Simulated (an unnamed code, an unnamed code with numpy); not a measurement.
# RbH: photoexcited carriers and the lattice, part 3 of 3

Wanted: the softening of RbH under strong photoexcitation. The cell was relaxed beforehand at this level; its volume lies 11.9 % under that of the starting entry.

unnamed code; DFT LDA, scalar-relativistic, plane waves, PAW.

So far. Step 4 (Phonons, excited electrons 0 e/cell): The highest branch reaches 760 cm⁻¹ on this path, at Γ. No branch goes imaginary on this path. Step 6 (Phonons, excited electrons 0.04 e/cell): On this path the spectrum ends at 723 cm⁻¹ (at L). No branch goes imaginary on this path. The relaxed cell has a = 5.786 Å (conventional setting).

The database entry behind the starting cell differs from later determinations by our own check (0.1 to 0.3 % short, probably kX units), so it need not match the best structure at ambient conditions.

### 9. Self-consistent run, excited carriers

Input file input.yaml:

```yaml
crystal:
  lattice:
    - [0.0, 2.8931946418, 2.8931946418]
    - [2.8931946418, 0.0, 2.8931946418]
    - [2.8931946418, 2.8931946418, 0.0]
  atoms:
    - { symbol: Rb, position: [0.0, 0.0, 0.0] }
    - { symbol: H, position: [0.5, 0.5, 0.5] }
kpoints:
  mp_grid: { grid: [10, 10, 10] }
hamiltonian:
  xc: lda
scf:
  occupations: { method: fermi_dirac, width: 0.026, conduction_electrons: 0.3 }
  n_extra_bands: 8
output:
  forces: true
  stress: true
  eigenvalues: true
  populations: true
```

On the command line:

```sh
> dft run input.yaml --threads 4 --pin off --max-ram 8192MiB --backend cpu --events-out ev --progress --plain --runs-dir out
```

Numbers of over 12 decimals in the logs are rounded to 6 here.

What it wrote:

```text
[...]
Crystal: 2 atoms, lattice volume = 48.435 Å³
Basis set: ecut = 420 eV, 941 PW (Γ)
Bands: 14, of which v1, the nominal top of the filled ones, is band 5 counted from 1 (4 counted from 0)
Symmetry: 48 space group operations
[...]
k-points: 47 of 1000
[...]
k-point 1: bands = [... 1 lower, -7.0474, -6.9699, -6.9699, 0.3648, 8.8872, 9.5103, 9.6244, 9.6244, ... 5 higher]
  k-point 2: bands = [... 1 lower, -7.2588, -6.9909, -6.9909, 0.8344, 7.6772, 9.5748, 9.6275, 9.6275, ... 5 higher]
  k-point 46: bands = [... 1 lower, -7.4847, -7.3567, -7.2448, 1.6861, 7.3095, 7.7237, 9.0807, 12.7960, ... 5 higher]
--- Löwdin populations: 2 sites ---
  site symbol       q [e]
     0     Rb      8.5053
     1      H      1.3755
  spilling = 0.011916 (of n_electrons = 10.000000)
[key lines of the parts left out:]
SCF converged after 6 iterations
Free energy (F): -3185.750013 eV
Fermi energy:    4.015350 (holes 1.969664, electrons 6.061035) eV
P = ⅓ Tr σ = 0.0949 GPa (0.949 kbar)
```

Run time: 0.67 s. Hardware: 4 threads of Arm Neoverse V1, shared host; peak memory 0.27 GiB.

### 10. Phonons, excited electrons 0.3 e/cell

input.yaml, the sections that differ from step 9:

```yaml
output:
  eigenvalues: true
phonons:
  method: fd
  supercell: [2, 2, 2]
  temperatures: { t_max: 1000, t_step: 50 }
  qpath:
    path:
      - [[0.0, 0.0, 0.0], [0.5, 0.0, 0.5], [0.625, 0.25, 0.625]]
      - [[0.375, 0.375, 0.75], [0.0, 0.0, 0.0], [0.5, 0.5, 0.5], [0.5, 0.25, 0.75], [0.5, 0.0, 0.5]]
    npoints: 10
# crystal, kpoints, hamiltonian, scf: as in step 9
```

What it wrote:

```text
[...]
Crystal: 2 atoms, lattice volume = 48.435 Å³
Basis set: ecut = 420 eV, 941 PW (Γ)
Bands: 14, of which v1, the nominal top of the filled ones, is band 5 counted from 1 (4 counted from 0)
Symmetry: 48 space group operations
k-points: 47 of 1000
[...]
SCF iter   1: F=—  HF=-3185.903418 eV  |F-HF|=—  |Δ(HF+E_count)|=         —  Δρ=2.11e-2  dr2=3.86e-1  ethr=3.10e-3  ⟨swp⟩=7.5  Hψ=4355  notcnv=0
[...]
k-point 9: bands = [... 1 lower, -23.1095, -23.1095, -23.1027, -23.0843, -23.0843, -23.0801, -23.0775, -7.5569, ... 103 higher]
[...]
ASR residual: 1.409e-5 → 0.000e0 eV/Å²; symmetrization residual: 6.405e-6 eV/Å²
  largest component of a force at the reference: 5.1e-29 eV/Å
  ASR residual per site (eV/Å²): 1.40e-5 1.41e-5
  Γ frequencies (cm⁻¹): 0.00 0.00 0.00 527.90 527.90 527.90
[...]
[key lines of the parts left out:]
SCF converged after 2 iterations
Free energy (F): -25486.000102 eV
Fermi energy:    4.015415 (holes 1.969747, electrons 6.061084) eV
```

Wall time 25 s (4 threads); peak memory 1.5 GiB; 100 s of CPU time.

No LO-TO term. The phonon branches at the labelled points (cm⁻¹):

| point | branch 1 | branch 2 | branch 3 | branch 4 | branch 5 | branch 6 |
| --- | --- | --- | --- | --- | --- | --- |
| Γ | 0 | 0 | 0 | 528 | 528 | 528 |
| halfway | 30 | 30 | 74 | 470 | 470 | 483 |
| X | 46 | 46 | 95 | 408 | 408 | 441 |
| halfway | 50 | 55 | 93 | 408 | 409 | 438 |
| U | 59 | 72 | 86 | 411 | 412 | 432 |
| jump to K | 59 | 72 | 86 | 411 | 412 | 432 |
| halfway | 40 | 48 | 71 | 469 | 470 | 472 |
| Γ | 0 | 0 | 0 | 528 | 528 | 528 |
| halfway | 37 | 37 | 62 | 486 | 486 | 488 |
| L | 60 | 60 | 92 | 439 | 439 | 444 |
| halfway | 63 | 69 | 86 | 422 | 431 | 432 |
| W | 70 | 77 | 77 | 403 | 422 | 422 |
| halfway | 57 | 59 | 91 | 406 | 412 | 435 |
| X | 46 | 46 | 95 | 408 | 408 | 441 |

The phonon branches as a text plot (rows in cm⁻¹):

```
    517 |****                       *******
    495 |   ***                  ***       **
    473 |      **               *            **
    451 |       *******      ***              ******            *
    429 |        ***   ********                  ***************
    407 |           ********                           **********
    385 |
    363 |
    341 |
    319 |
    297 |
    275 |
    253 |
    231 |
    209 |
    187 |
    165 |
    143 |
    121 |
     99 |        ********                       ******       ****
     77 |      **        ********            ***     ********
     55 |   ***     ****************       **************   *****
     33 |  * *******            *****    ****
     11 |****                     ********
         Γ           X  U|K            Γ         L        W     X
```

For the highest frequency, step 4 gave 760 cm⁻¹; this run, with excited electrons 0.3 e/cell, gives 528 cm⁻¹ (-31 %).

### 11. The series

This step: DFT LDA, scalar-relativistic, plane waves, PAW (unnamed code with numpy post-processing).

At the cell of the ground state; adiabatic phonons, no LO-TO term. Series, by row:

```csv
x electrons a cell held in the conduction bands (e/cell),carriers (cm^-3),pressure change (GPa),gap between the band sets (eV),Fermi level - valence top (eV),largest force component (eV/Å),highest Γ mode (cm⁻¹),lowest optical Γ mode (cm⁻¹),lowest mode off Γ (cm⁻¹)
0,0,0,2.426,-,0,482,482,51.1
0.04,8.26e20,-0.084,2.486,-,0,497,497,50
0.12,2.48e21,-0.162,2.607,-,0,516.7,516.7,58.4
0.3,6.19e21,0.095,2.9,-,0,527.9,527.9,45.8
```

The frequency by x electrons a cell held in the conduction bands:

```
x electrons a cell held in the conduction bands (e/cell)  highest Γ mode (cm⁻¹)  lowest optical Γ mode (cm⁻¹)  lowest mode off Γ (cm⁻¹)
                                                   0.000                    482                           482                      51.1
                                                   0.040                    497                           497                        50
                                                   0.120                    517                           517                      58.4
                                                   0.300                    528                           528                      45.8
```

### 12. Results

| Item | Value |
| --- | --- |
| x electrons a cell held in the conduction bands (e/cell), first and last | 0 and 0.3 |
| carriers (cm^-3), first and last | 0 and 6.19e21 |
| pressure change (GPa), first and last | 0 and 0.095 |
| gap between the band sets (eV), first and last | 2.426 and 2.9 |
| highest Γ mode (cm⁻¹), first and last | 482 and 527.9 |
| lowest optical Γ mode (cm⁻¹), first and last | 482 and 527.9 |
| lowest mode off Γ (cm⁻¹), first and last | 51.1 and 45.8 |

What this shows: With 0.3 excited electrons a cell the highest zone-centre frequency rises by 9.5 %. The highest zone-centre frequency goes from 482 to 528 cm⁻¹ at the last point. The lowest frequency off the zone centre on the q-mesh goes from 51 to 46 cm⁻¹ at the last point. At the last point the carriers raise the mean pressure on the clamped cell by 0.1 GPa. Frequencies are ranked by size, not followed by pattern, so where modes cross a single mode can soften far more than these figures show. The ions stay at their ground-state places. The gap column is the Kohn–Sham value and leaves out the change in screened exchange among the carriers. Electrons and holes keep separate Fermi levels, as after a light pulse and before recombination. Spin–orbit coupling is left out, which can shift and split bands of the heavier elements.

[Launcher and loader lines and one remark on files are left out of these logs.]

[Logs are printed without paths, hosts, clocks, repeated set-up lines and the standing remarks that a program may print on its own settings, such as how far it seeks lower states.]

[Hosts, paths, dates, database ids (printed as entryN), source tags and the programs' standing remarks are cut or masked in the printed files.]
